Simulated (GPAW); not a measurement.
# A resonance of the O K edge of MnO2 (Pnnm) against bond length

The cell was scaled uniformly, with the atoms at fixed fractional places, and the O K spectrum of atom 3 (2 Mn at 1.88 Å and 1 Mn at 1.90 Å (distorted trigonal planar, site symmetry m) at V × 1) was computed each time (GPAW, LDA + U (Mn 3.9 eV), full core hole (charged cell), 12-atom cell with 5.2 Å between holes, 4×4×4 k points, dipole transitions, Gaussian full width 0.9 eV up to 4 eV, rising linearly to 3.5 eV at 25 eV). One of the maxima over 12 eV that can be followed through the series is drawn at random; its energy counts from each run's own zero, the lowest empty level, and is refined by a parabola through three grid points.

| volume | nearest distance R (Å) | maximum (eV) |
| --- | --- | --- |
| V × 0.91 | 1.821 | 15.44 |
| V × 0.97 | 1.860 | 15.14 |
| V × 1 | 1.879 | ? |
| V × 1.03 | 1.898 | 14.79 |

Q: A scattering resonance should follow E = a + b/R². Fit this to the given rows and predict the maximum at V × 1.

With x = 1/R²: 0.30156, 0.28905 and 0.27759 Å⁻², mean 0.28940; the mean of E is 15.123 eV. Σ(x − x̄)(E − Ē) = 0.007782 and Σ(x − x̄)² = 0.0002875, so b = 27.1 eV Å² and a = 15.123 − 27.1 × 0.28940 = 7.29 eV. The line passes the given rows within 0.03 eV. At R = 1.879 Å, x = 0.28323 and E = 14.96 eV. The run gives 14.97 eV: the interpolation misses by -0.01 eV, against a total move of 0.65 eV over the series. The offset a shouldn't be read as the rule's energy origin: the zero itself moves with volume. Over so small a range of R any smooth trend fits this form. The hole lies in one spin channel, while the script sums the empty states of both and takes the lower zero; where the two channels are split, this blurs and shifts the curve. The spins start antiferromagnetically in a simple order, which needn't be the measured one; gap and edge can depend on it.

Measured cost of this study's runs, whether or not they are used above (GPAW, LDA+U, spin-polarised, MnO2, cutoff 500 eV), all on 2 MPI ranks of Arm Neoverse V1, shared host:

| run | atoms | k-mesh | spectrum's k-mesh | empty bands | core hole | wall time |
| --- | --- | --- | --- | --- | --- | --- |
| SCF | 6 | 5×5×7 | – | – | – | 78 s |
| core-level spectrum | 12 | 3×3×3 | 4×4×4 | 89 | FCH | 9.3 min |
| core-level spectrum | 12 | 3×3×3 | 4×4×4 | 83 | FCH | 8.4 min |
| core-level spectrum | 12 | 3×3×3 | 4×4×4 | 87 | FCH | 9.2 min |
| core-level spectrum | 12 | 3×3×3 | 4×4×4 | 91 | FCH | 9.5 min |

[Hosts, paths, dates, database ids (printed as entryN), source tags and the programs' standing remarks are cut or masked in the printed files.]

[Lists of maxima count a maximum above −3 eV only where it reaches 4 % of the highest in the window and stands out from its surroundings by 2 % of it (1.5 % where it reaches 55 %); shoulders and weaker maxima are passed over, and of the rest the first, up to two pre-edge ones and the few strongest are named.]
